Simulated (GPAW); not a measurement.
Records of electronic-structure calculations.

```json
{"subject": "Near-edge structure at the N K edge of N on a B site in Be2B", "lattice_ang": [[0.0, 4.67, 4.67], [4.67, 0.0, 4.67], [4.67, 4.67, 0.0]], "atoms": [["N", 0.0, 0.0, 0.0], ["B", 0.0, 0.0, 0.5], ["B", 0.0, 0.5, 0.0], ["B", 0.5, 0.0, 0.0], ["B", 0.0, 0.5, 0.5], ["B", 0.5, 0.0, 0.5], ["B", 0.5, 0.5, 0.0], ["B", 0.5, 0.5, 0.5], ["Be", 0.3762, 0.3762, 0.3762], ["Be", 0.3762, 0.3762, 0.8714], ["Be", 0.3762, 0.8714, 0.3762], ["Be", 0.8714, 0.3762, 0.3762], ["Be", 0.3737, 0.8754, 0.8754], ["Be", 0.8754, 0.3737, 0.8754], ["Be", 0.8754, 0.8754, 0.3737], ["Be", 0.8754, 0.8754, 0.8754], ["Be", 0.1246, 0.1246, 0.1246], ["Be", 0.1246, 0.1246, 0.6263], ["Be", 0.1246, 0.6263, 0.1246], ["Be", 0.6263, 0.1246, 0.1246], ["Be", 0.1286, 0.6238, 0.6238], ["Be", 0.6238, 0.1286, 0.6238], ["Be", 0.6238, 0.6238, 0.1286], ["Be", 0.6238, 0.6238, 0.6238]], "method": "X-ray absorption from dipole matrix elements to empty bands, plane-wave PAW LDA (and 2 further levels or steps)", "program": "GPAW 26.7.0", "settings_of_one_run": "absorber element N, edge K, core hole XCH, cutoff 450 eV, 4×4×4 k-mesh, smearing width 0.1 eV, charge keyword -1 e, hole distance 6.604 Å, k mesh spectrum 6×6×6, empty bands 97, core width tabulated 0.1163 eV", "cost": "7 runs, 5.2 min in all on 4 MPI ranks of AMD EPYC 9R45, shared host (the runs of this entry)", "results": {"absorber_and_edge": "N K, atom 1 of the ground-state input (counted from 1)", "surroundings": "8 Be at 2.02 Å (cubic; the defect atom itself)", "highest_intensity_below_16_ev": "4.1 eV above the zero, height 4.89", "photon_energy_of_the_zero_with_the_added_terms": "394.9 eV (raw 402.6 eV; LDA puts this hole about 4 eV below PBE, itself good to a few eV)"}}
```

[Logs are printed without paths, hosts, clocks, repeated set-up lines and the standing remarks that a program may print on its own settings, such as how far it seeks lower states.]

[Hosts, paths, dates, database ids (printed as entryN), source tags and the programs' standing remarks are cut or masked in the printed files.]

[Lists of maxima count a maximum above −3 eV only where it reaches 4 % of the highest in the window and stands out from its surroundings by 2 % of it (1.5 % where it reaches 55 %); shoulders and weaker maxima are passed over, and of the rest the first, up to two pre-edge ones and the few strongest are named.]
